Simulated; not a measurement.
# Optical response of a layer of MnCl2 (model structure)

Aim: how much light one layer of MnCl2 (model structure) absorbs, and at which energies. The structure is a model built here, which may or may not match a known phase.

Method: DFT, PBE+U, plane-wave PAW, default files, scalar-relativistic, independent-particle optical response without local fields.

## (1) Set-up

The cell holds 3 atoms: 1 Mn and 2 Cl. Its edges and angles: a = 3.543 Å, b = 3.543 Å, c = 29.303 Å, α = 90.0°, β = 90.0°, γ = 60.0°. All Br replaced by Cl in a single layer of MnBr2. Vacuum lies along c. The height across the vacuum is the one that the program set for its solve, not the one typed.

## (2) Relaxation

The structure was built or cut out here, so it is relaxed before any spectrum is computed.

This step: DFT, PBE+U, plane-wave PAW, default files, scalar-relativistic, relaxation.

The input, input.yaml:

```yaml
crystal:
  lattice:
    - [3.54327668, 0.0, 0.0]
    - [1.77163834, 3.06856762, 0.0]
    - [0.0, 0.0, 19.00877751]
  atoms:
    - { symbol: Mn, position: [0.0, 0.0, 0.5], spin: 4.0 }
    - { symbol: Cl, position: [0.66666667, 0.66666667, 0.42762389] }
    - { symbol: Cl, position: [0.33333333, 0.33333333, 0.57237611] }
  periodic: [true, true, false]
magnetization:
  spin_polarized: true
kpoints:
  mp_grid: { grid: [9, 9, 1] }
scf:
  occupations: { method: fermi_dirac, width: 0.05 }
hamiltonian:
  xc: pbe
  pseudopotentials: { kind: paw }
  hubbard: [{ species: Mn, l: d, u_eff: 3.9 }]
output:
  forces: true
  stress: true
relax:
  f_tol: 0.02
  max_steps: 50
  cell: {}
```

On the command line:

```bash
$ dft run input.yaml --threads 4 --pin off --max-ram 8192MiB --backend cpu --events-out ev --progress --plain --runs-dir out
```

Numbers of over 12 decimals in the logs are rounded to 6 here.

The log of the run:

```text
Warning: crystal.periodic: the lattice vector that does not repeat stood 0.000° off the slab's normal, 19.009 Å along it as the deck builds it. The run solves the slab on a vector along the normal, 29.303 Å long, with every atom where it was (on the deck's vector they left 16.26 Å outside them, and the widest stretch free of ions among them is 1.38 Å). A fractional position that the run reports is one of the run's ce [...]
crystal.periodic: the lattice vector that does not repeat stood 0.000° off the slab's normal, 19.009 Å along it as the deck builds it. The run solves the slab on a vector along the normal, 29.303 Å long, with every atom where it was (on the deck's vector they left 16.26 Å outside them, and the widest stretch free of ions among them is 1.38 Å). A fractional position that the run reports is one of the run's cell, which [...]
Mn: projections on atomic orbitals take those of the free atom [Ne] 3s2 3p6 3d5 4s2, of charge +0.00 (hamiltonian.pseudopotentials.projection_atoms); the dataset's partial waves leave at most 9.0e-7 of an orbital's norm unspanned inside its sphere
Cl: projections on atomic orbitals take those of the free atom [Ne] 3s2 3p5, of charge +0.00 (hamiltonian.pseudopotentials.projection_atoms); the dataset's partial waves leave at most 2.1e-7 of an orbital's norm unspanned inside its sphere
Engine: dft, x86_64-unknown-linux-gnu
Pseudopotentials: kind: paw
Pseudopotential: Mn, paw, valence charge 15, recommended cutoff 420 eV (normal), Mn.paw
Pseudopotential: Cl, paw, valence charge 7, recommended cutoff 420 eV (normal), Cl.paw
Functional definition: PBE
  parameter kappa = 0.804
  parameter beta = 0.066725
  exchange = pbe_x(kappa = kappa, mu = beta*pi^2/3)
  correlation = pbe_c(beta = beta)
Crystal: 3 atoms, lattice volume = 318.607 Å³
Basis set: ecut = 420 eV, 6139 PW (Γ), exchange–correlation on 48×48×400 points (8 copies of the dense FFT grid, shifted against one another)
Bands: 21, of which v1, the nominal top of the filled ones, is band 15 counted from 1 (14 counted from 0)
Symmetry: 12 space group operations
Space group: P-3m1 (ITA 164), of the structure as read, at distance tolerance 6.8e-5 Å
Magnetic group: BNS 164.85 (UNI 1315), of the structure as read, at distance tolerance 6.8e-5 Å
k-points: 12 of 81
Non-local potential: Mn, projectors of the file, l = 0: 3, l = 1: 2, l = 2: 3, l = 3: 1
Non-local potential: Cl, projectors of the file, l = 0: 2, l = 1: 2, l = 2: 2
PAW form: soft (Blöchl's): semilocal exchange-correlation on the pseudo side does not see the compensation charge
PAW one-centre angular grid: Mn, 590 points (default); XC on 64 Gauss nodes
PAW one-centre angular grid: Cl, 110 points (default); XC on 64 Gauss nodes
Initial density: superposition of atomic densities (neutral atoms: chi_scale 0, normalization atom)
Starting moments: Σ|m| = 4 μB on 1 of 3 sites
Initial wavefunctions: pseudopotential atomic-orbital guess
Functional: x = pbe(κ = 0.804, μ = 0.219515), c = pbe(β = 0.066725)
iter 1 solved again at ethr=2.46e-3 eV; its pass at ethr=3.10e-3 eV (dr2=7.14e-1 eV) is discarded
SCF iter   1: F=—  HF=-6060.117404 eV  |F-HF|=—  |Δ(HF+E_count)|=         —  Δρ=2.56e-2 (↑2.56e-2 ↓1.72e-2)  dr2=7.03e-1  dr2_m=1.21e0  M=5.000 μB ∫|m|=5.000 μB  β_m=1.00  ethr=2.46e-3  ⟨swp⟩=1.0  Hψ=4947  notcnv=0
preconditioner: auto → none  [insulator: Δε(μ)=2.829 eV  Ē_g=11.484 eV  σ=0.050 eV  W_gap=1.00  n_scr=16 (ndim 8)  ℏωp=9.5 eV  f_vac=0.781  D(μ)=0.00/eV (n_scr^D=0)  ε∞_Penn≈1.7]
SCF iter   2: F=—  HF=-6060.027782 eV  |F-HF|=—  |Δ(HF+E_count)|=   8.96e-2  Δρ=4.17e-3 (↑4.17e-3 ↓4.03e-3)  dr2=1.80e-1  dr2_m=8.69e-4  M=5.000 μB ∫|m|=5.000 μB  β_m=1.00  ethr=2.43e-3  ⟨swp⟩=3.5  Hψ=945  notcnv=0
SCF iter   3: F=—  HF=-6060.149307 eV  |F-HF|=—  |Δ(HF+E_count)|=   1.22e-1  Δρ=1.56e-3 (↑1.47e-3 ↓1.56e-3)  dr2=1.47e-2  dr2_m=3.78e-5  M=5.000 μB ∫|m|=5.000 μB  β_m=1.00  ethr=6.21e-4  ⟨swp⟩=4.4  Hψ=1342  notcnv=0
SCF iter   4: F=—  HF=-6060.222366 eV  |F-HF|=—  |Δ(HF+E_count)|=   7.31e-2  Δρ=7.13e-4 (↑7.13e-4 ↓6.50e-4)  dr2=2.76e-3  dr2_m=1.17e-4  M=5.000 μB ∫|m|=5.000 μB  β_m=1.00  ethr=5.07e-5  ⟨swp⟩=2.4  Hψ=906  notcnv=0  defer=10
SCF iter   5: F=—  HF=-6060.256925 eV  |F-HF|=—  |Δ(HF+E_count)|=   3.46e-2  Δρ=2.95e-4 (↑2.95e-4 ↓1.75e-4)  dr2=1.00e-4  dr2_m=1.31e-4  M=5.000 μB ∫|m|=5.000 μB  β_m=1.00  ethr=9.50e-6  ⟨swp⟩=2.6  Hψ=989  notcnv=0  defer=10
SCF iter   6: F=—  HF=-6060.274126 eV  |F-HF|=—  |Δ(HF+E_count)|=   1.72e-2  Δρ=1.61e-4 (↑1.61e-4 ↓8.96e-5)  dr2=3.81e-5  dr2_m=3.20e-5  M=5.000 μB ∫|m|=5.000 μB  β_m=1.00  ethr=3.46e-7  ⟨swp⟩=3.0  Hψ=1083  notcnv=0  defer=10
SCF iter   7: F=—  HF=-6060.283251 eV  |F-HF|=—  |Δ(HF+E_count)|=   9.12e-3  Δρ=7.97e-5 (↑5.08e-5 ↓7.97e-5)  dr2=4.66e-6  dr2_m=1.04e-5  M=5.000 μB ∫|m|=5.000 μB  β_m=0.30  ethr=1.31e-7  ⟨swp⟩=2.9  Hψ=1027  notcnv=0  defer=10
Mixer restart at iter 7: flushing history
spin-set hold released at iteration 7 (site moments contracting): the magnetisation degrees of freedom join the quasi-Newton model from the next iteration; the mixer history was flushed
SCF iter   8: F=—  HF=-6060.288132 eV  |F-HF|=—  |Δ(HF+E_count)|=   4.88e-3  Δρ=1.18e-4 (↑1.18e-4 ↓9.09e-5)  dr2=3.50e-6  dr2_m=3.06e-5  M=5.000 μB ∫|m|=5.000 μB  β_m=0.65  ethr=1.61e-8  ⟨swp⟩=3.2  Hψ=1067  notcnv=0  defer=10
SCF iter   9: F=—  HF=-6060.293088 eV  |F-HF|=—  |Δ(HF+E_count)|=   4.96e-3  Δρ=1.04e-4 (↑4.05e-5 ↓1.04e-4)  dr2=4.70e-5  dr2_m=3.51e-6  M=5.000 μB ∫|m|=5.000 μB  β_m=0.61  ethr=1.21e-8  ⟨swp⟩=3.4  Hψ=1310  notcnv=0  defer=10
SCF iter  10: F=—  HF=-6060.293079 eV  |F-HF|=—  |Δ(HF+E_count)|=   8.34e-6  Δρ=7.92e-5 (↑7.92e-5 ↓1.99e-5)  dr2=1.42e-5  dr2_m=6.71e-6  M=5.000 μB ∫|m|=5.000 μB  β_m=0.57  ethr=1.21e-8  ⟨swp⟩=3.5  Hψ=1139  notcnv=0  defer=10
SCF iter  11: F=—  HF=-6060.293077 eV  |F-HF|=—  |Δ(HF+E_count)|=   2.66e-6  Δρ=3.72e-5 (↑3.72e-5 ↓1.26e-5)  dr2=2.45e-6  dr2_m=1.61e-6  M=5.000 μB ∫|m|=5.000 μB  β_m=0.55  ethr=1.21e-8  ⟨swp⟩=2.8  Hψ=926  notcnv=0  defer=11
SCF iter  12: F=—  HF=-6060.293076 eV  |F-HF|=—  |Δ(HF+E_count)|=   7.60e-7  Δρ=9.36e-6 (↑9.36e-6 ↓4.30e-6)  dr2=1.03e-7  dr2_m=1.31e-7  M=5.000 μB ∫|m|=5.000 μB  β_m=0.61  ethr=8.47e-9  ⟨swp⟩=2.8  Hψ=920  notcnv=0  defer=11
SCF iter  13: F=-6060.293076 eV  HF=-6060.293076 eV  |F-HF|=3.81e-9  |Δ(HF+E_count)|=   6.79e-9  Δρ=1.11e-6 (↑1.11e-6 ↓6.43e-7)  dr2=5.62e-9  dr2_m=1.48e-9  M=5.000 μB ∫|m|=5.000 μB  ethr=3.45e-10  ⟨swp⟩=5.3  Hψ=1784  notcnv=0
SCF 1 converged in 13 iterations: F = -6060.293076 eV  dr2 = 5.62e-9
[...]
E_vhub       = -9.304413  (the Hubbard potential's part of the band-sum identity)
  E_paw        = -2626.598968  (= ΣΔE_a)
  E_vpaw       = -304.240980  (= ΣTr[D̂ρ^β])
  E_aug_tail   = 0.000170  (compensation charges beyond the density's cutoff)
  E_ewald      = 16767.861169
  E_smearing   = -0.000000  (= −TS)
  E_closure    = -0.000000  (closes the sum)
  Σ components = -6060.531957   (vs F -6060.531957, Δ=0.00e0)
--- Forces (eV/Å), atoms counted from 1 ---
  atom   1  Mn     0.00000000     0.00000000     0.00000000
  atom   2  Cl     0.00000000     0.00000000     0.00081939
  atom   3  Cl     0.00000000    -0.00000000    -0.00081939
  max |Σ_I F_I| component: 4.63e-18 eV/Å
--- 2D stress c σ (N/m, compression-positive) ---
        0.022978      -0.000000       0.000000
       -0.000000       0.022978      -0.000000
        0.000000      -0.000000       0.000000
  P = ½ c Tr σ = 0.0230 N/m
Occupation matrices written to <dir>
--- The result so far, ahead of a search for a lower minimum behind the relaxation; the run's own can be another ---
--- Relaxed structure (4 steps of the walk, 4 accepted, 1 SCFs on fresh bases) ---
  F+E_penalty+E_count = -6060.53195686 eV   max|allowed force component| = 8.194e-4 eV/Å   (the final SCF, on the basis selected at the relaxed cell)
  cell:  # Å, volume = 360.1722 Å³
    - [3.767322, 0, 0]
    - [1.883661, 3.262597, 0]
    - [0, 0, 29.303125]
  atoms:
    - { symbol: Mn, position: [0, 0, 0.324347] }
    - { symbol: Cl, position: [0.666667, 0.666667, 0.276787] }
    - { symbol: Cl, position: [0.333333, 0.333333, 0.371907] }
--- Search for a lower minimum behind the relaxation: the rows below count on from the relaxation's ---
iter 1 solved again at ethr=2.99e-3 eV; its pass at ethr=3.10e-3 eV (dr2=8.67e-1 eV) is discarded
SCF iter   1: F=—  HF=-6060.028883 eV  |F-HF|=—  |Δ(HF+E_count)|=         —  Δρ=2.22e-2 (↑2.22e-2 ↓1.66e-2)  dr2=8.45e-1  dr2_m=1.09e0  M=5.000 μB ∫|m|=5.000 μB  β_m=1.00  ethr=2.99e-3  ⟨swp⟩=1.0  Hψ=4716  notcnv=0
preconditioner: auto → none  [insulator: Δε(μ)=3.457 eV  Ē_g=10.983 eV  σ=0.050 eV  W_gap=1.00  n_scr=16 (ndim 8)  ℏωp=9.0 eV  f_vac=0.781  D(μ)=0.00/eV (n_scr^D=0)  ε∞_Penn≈1.7]
SCF iter   2: F=—  HF=-6059.882116 eV  |F-HF|=—  |Δ(HF+E_count)|=   1.47e-1  Δρ=4.13e-3 (↑3.71e-3 ↓4.13e-3)  dr2=1.95e-1  dr2_m=9.63e-4  M=5.000 μB ∫|m|=5.000 μB  β_m=1.00  ethr=2.91e-3  ⟨swp⟩=2.5  Hψ=921  notcnv=0
SCF iter   3: F=—  HF=-6060.214500 eV  |F-HF|=—  |Δ(HF+E_count)|=   3.32e-1  Δρ=1.74e-3 (↑1.57e-3 ↓1.74e-3)  dr2=2.14e-2  dr2_m=7.24e-5  M=5.000 μB ∫|m|=5.000 μB  β_m=1.00  ethr=6.74e-4  ⟨swp⟩=3.3  Hψ=1232  notcnv=0
SCF iter   4: F=—  HF=-6060.379550 eV  |F-HF|=—  |Δ(HF+E_count)|=   1.65e-1  Δρ=3.96e-4 (↑3.41e-4 ↓3.96e-4)  dr2=2.14e-3  dr2_m=3.69e-5  M=5.000 μB ∫|m|=5.000 μB  β_m=1.00  ethr=7.37e-5  ⟨swp⟩=3.0  Hψ=1079  notcnv=0
SCF iter   5: F=—  HF=-6060.455745 eV  |F-HF|=—  |Δ(HF+E_count)|=   7.62e-2  Δρ=2.77e-4 (↑2.77e-4 ↓1.95e-4)  dr2=2.64e-4  dr2_m=7.15e-5  M=5.000 μB ∫|m|=5.000 μB  β_m=1.00  ethr=7.37e-6  ⟨swp⟩=2.4  Hψ=958  notcnv=0
SCF iter   6: F=—  HF=-6060.493147 eV  |F-HF|=—  |Δ(HF+E_count)|=   3.74e-2  Δρ=1.33e-4 (↑1.33e-4 ↓6.84e-5)  dr2=4.40e-5  dr2_m=1.93e-5  M=5.000 μB ∫|m|=5.000 μB  β_m=0.30  ethr=9.10e-7  ⟨swp⟩=2.5  Hψ=984  notcnv=0
Mixer restart at iter 6: flushing history
spin-set hold released at iteration 6 (site moments contracting): the magnetisation degrees of freedom join the quasi-Newton model from the next iteration; the mixer history was flushed
SCF iter   7: F=—  HF=-6060.512773 eV  |F-HF|=—  |Δ(HF+E_count)|=   1.96e-2  Δρ=1.34e-4 (↑1.34e-4 ↓8.12e-5)  dr2=2.15e-5  dr2_m=3.15e-5  M=5.000 μB ∫|m|=5.000 μB  β_m=0.65  ethr=1.52e-7  ⟨swp⟩=2.5  Hψ=945  notcnv=0
SCF iter   8: F=—  HF=-6060.531962 eV  |F-HF|=—  |Δ(HF+E_count)|=   1.92e-2  Δρ=9.07e-5 (↑9.07e-5 ↓4.34e-5)  dr2=3.24e-5  dr2_m=1.23e-5  M=5.000 μB ∫|m|=5.000 μB  β_m=0.69  ethr=7.40e-8  ⟨swp⟩=3.0  Hψ=1264  notcnv=0
SCF iter   9: F=—  HF=-6060.531969 eV  |F-HF|=—  |Δ(HF+E_count)|=   6.73e-6  Δρ=5.20e-5 (↑3.16e-5 ↓5.20e-5)  dr2=4.48e-5  dr2_m=5.16e-7  M=5.000 μB ∫|m|=5.000 μB  β_m=0.56  ethr=7.40e-8  ⟨swp⟩=2.6  Hψ=982  notcnv=0
SCF iter  10: F=—  HF=-6060.531957 eV  |F-HF|=—  |Δ(HF+E_count)|=   1.23e-5  Δρ=2.18e-5 (↑2.18e-5 ↓1.20e-5)  dr2=5.83e-7  dr2_m=9.17e-7  M=5.000 μB ∫|m|=5.000 μB  β_m=0.68  ethr=7.40e-8  ⟨swp⟩=3.5  Hψ=1040  notcnv=0
iter 11 met the thresholds in force, and the SCF goes on: an eigenvalue changes by 0.73 meV, over its tolerance of 0.50 meV (output.eigenvalues, Limitations)
SCF iter  11: F=-6060.531957 eV  HF=-6060.531957 eV  |F-HF|=4.67e-8  |Δ(HF+E_count)|=   1.86e-7  Δρ=2.42e-6 (↑2.42e-6 ↓2.15e-6)  dr2=6.06e-8  dr2_m=2.34e-9  M=5.000 μB ∫|m|=5.000 μB  β_m=0.58  ethr=3.45e-10  ⟨swp⟩=2.2  Hψ=1723  notcnv=0
SCF iter  12: F=-6060.531957 eV  HF=-6060.531957 eV  |F-HF|=5.75e-10  |Δ(HF+E_count)|=   1.88e-8  Δρ=5.16e-7 (↑5.16e-7 ↓4.30e-7)  dr2=2.46e-10  dr2_m=6.75e-10  M=5.000 μB ∫|m|=5.000 μB  ethr=2.09e-10  ⟨swp⟩=1.1  Hψ=1477  notcnv=0
SCF 1 converged in 12 iterations: F = -6060.531957 eV  dr2 = 2.46e-10
a single-point calculation of the run's input, under the relaxation's own `scf.mixing.negative_modes` where the relaxation goes by `scf.lower_state_search: light` itself or types `scf.max_iter`, was made at the relaxed geometry, from the atoms, in 12 SCF iterations in all. It converged +0.0 meV from the relaxation's final energy, with moments (4.53, 0.06, 0.06 Bohr magnetons, atom by atom), which does not count as lower, and the relaxation's result stands. No further magnetic order was relaxed to its end, and one can end lower (see `relax.adjacent_minimum`).
SCF converged after 8 iterations
Magnetization: 5.0000 μB (17.0000 up, 12.0000 down)
Absolute magnetization: 5.0005 μB (∫|ρ↑−ρ↓|, with the PAW one-centre terms)
Spin contamination: 0.0077 ħ² per cell (⟨S²⟩ above its minimum at these occupations)
Per-site moments (μB) at R_I (Å): [(4.526226, 1.065591), (0.058339, 1.065591), (0.058339, 1.065591)]
Free energy (F): -6060.531957 eV
Harris-Foulkes:  -6060.531957 eV  (|F-HF|=7.89e-10)
Internal energy: -6060.531957 eV  (E = F + TS)
E sigma→0 (E₀):  -6060.531957 eV
Fermi energy:    -5.310626 eV
--- Per-component energies (eV) ---
  E_band       = -747.918382
  E_kinetic    = 617.864845
  E_local      = -40635.830514  (includes V_loc(G=0)·N_el)
  E_nonlocal   = 311.412274
  E_hartree    = 19827.922535
  E_xc         = -323.601072
  E_vxc        = -383.664933  (∫ρ·V_xc dr)
  E_hubbard    = 0.437604  (on-site DFT+U / exact-exchange correction)
  E_vhub       = -9.304413  (the Hubbard potential's part of the band-sum identity)
  E_paw        = -2626.598968  (= ΣΔE_a)
  E_vpaw       = -304.240980  (= ΣTr[D̂ρ^β])
  E_aug_tail   = 0.000170  (compensation charges beyond the density's cutoff)
  E_ewald      = 16767.861169
  E_smearing   = -0.000000  (= −TS)
  E_closure    = -0.000000  (closes the sum)
  Σ components = -6060.531957   (vs F -6060.531957, Δ=0.00e0)
--- Forces (eV/Å), atoms counted from 1 ---
  atom   1  Mn     0.00000000     0.00000000     0.00000000
  atom   2  Cl     0.00000000     0.00000000     0.00081939
  atom   3  Cl     0.00000000    -0.00000000    -0.00081939
  max |Σ_I F_I| component: 4.63e-18 eV/Å
--- 2D stress c σ (N/m, compression-positive) ---
        0.022978      -0.000000       0.000000
       -0.000000       0.022978      -0.000000
        0.000000      -0.000000       0.000000
  P = ½ c Tr σ = 0.0230 N/m
--- Relaxed structure (4 steps of the walk, 4 accepted, 1 SCFs on fresh bases) ---
  F+E_penalty+E_count = -6060.53195686 eV   max|allowed force component| = 8.194e-4 eV/Å   (the final SCF, on the basis selected at the relaxed cell)
  cell:  # Å, volume = 360.1722 Å³
    - [3.767322, 0, 0]
    - [1.883661, 3.262597, 0]
    - [0, 0, 29.303125]
  atoms:
    - { symbol: Mn, position: [0, 0, 0.324347] }
    - { symbol: Cl, position: [0.666667, 0.666667, 0.276787] }
    - { symbol: Cl, position: [0.333333, 0.333333, 0.371907] }
```

The job ended after 22 s (4 threads of Intel Xeon Platinum 8488C (Sapphire Rapids), shared host; peak memory 0.93 GiB).

With the open boundary the program solves in a cell lengthened to 29.3 Å along the normal; volumes below are of that cell.

Relaxation path:

```tsv
step	energy less that of the first step (eV)	largest force component (eV/Å)	volume (Å³)
1	0.0000	0.9145	318.61
2	-0.1902	0.1315	335.11
3	-0.2344	0.0130	353.50
4	-0.2372	0.0005	360.17
5*	-0.2389	0.0008	360.17
5*	-0.2389	0.0008	360.17
```

Relaxation steps marked * repeat the geometry before them on a plane-wave basis chosen anew for their cell, so energy and pressure can jump there.

The run keeps the 12 symmetry operations that it works with, so distortions that break them were not tested.

```tsv
cell as run	before	after	change
a (Å)	3.543	3.767	+6.3 %
b (Å)	3.543	3.767	+6.3 %
```

The atoms that moved most (Å, along periodic axes as changes of fractional coordinates times the final cell, across vacuum about the mean position):

```tsv
atom	dx	dy	dz	length
Cl3	0.000	0.000	0.018	0.018
Cl2	0.000	0.000	-0.018	0.018
```

The relaxed structure:

```cif
data_structure
_symmetry_space_group_name_H-M 'P 1'
_symmetry_Int_Tables_number 1
_cell_length_a 3.7673
_cell_length_b 3.7673
_cell_length_c 29.3031
_cell_angle_alpha 90.000
_cell_angle_beta 90.000
_cell_angle_gamma 60.000
_cell_volume 360.17
loop_
_atom_site_label
_atom_site_type_symbol
_atom_site_fract_x
_atom_site_fract_y
_atom_site_fract_z
_atom_site_occupancy
Mn1 Mn 0.00000 0.00000 0.32435 1
Cl2 Cl 0.66667 0.66667 0.27679 1
Cl3 Cl 0.33333 0.33333 0.37191 1
```

The relaxation ends with a largest force component of 8.2e-4 eV/Å.

(Part 1 of 2 ends here.)

[Logs are printed without paths, hosts, clocks, repeated set-up lines and the standing remarks that a program may print on its own settings, such as how far it seeks lower states.]

[Hosts, paths, dates, database ids (printed as entryN), source tags and the programs' standing remarks are cut or masked in the printed files.]
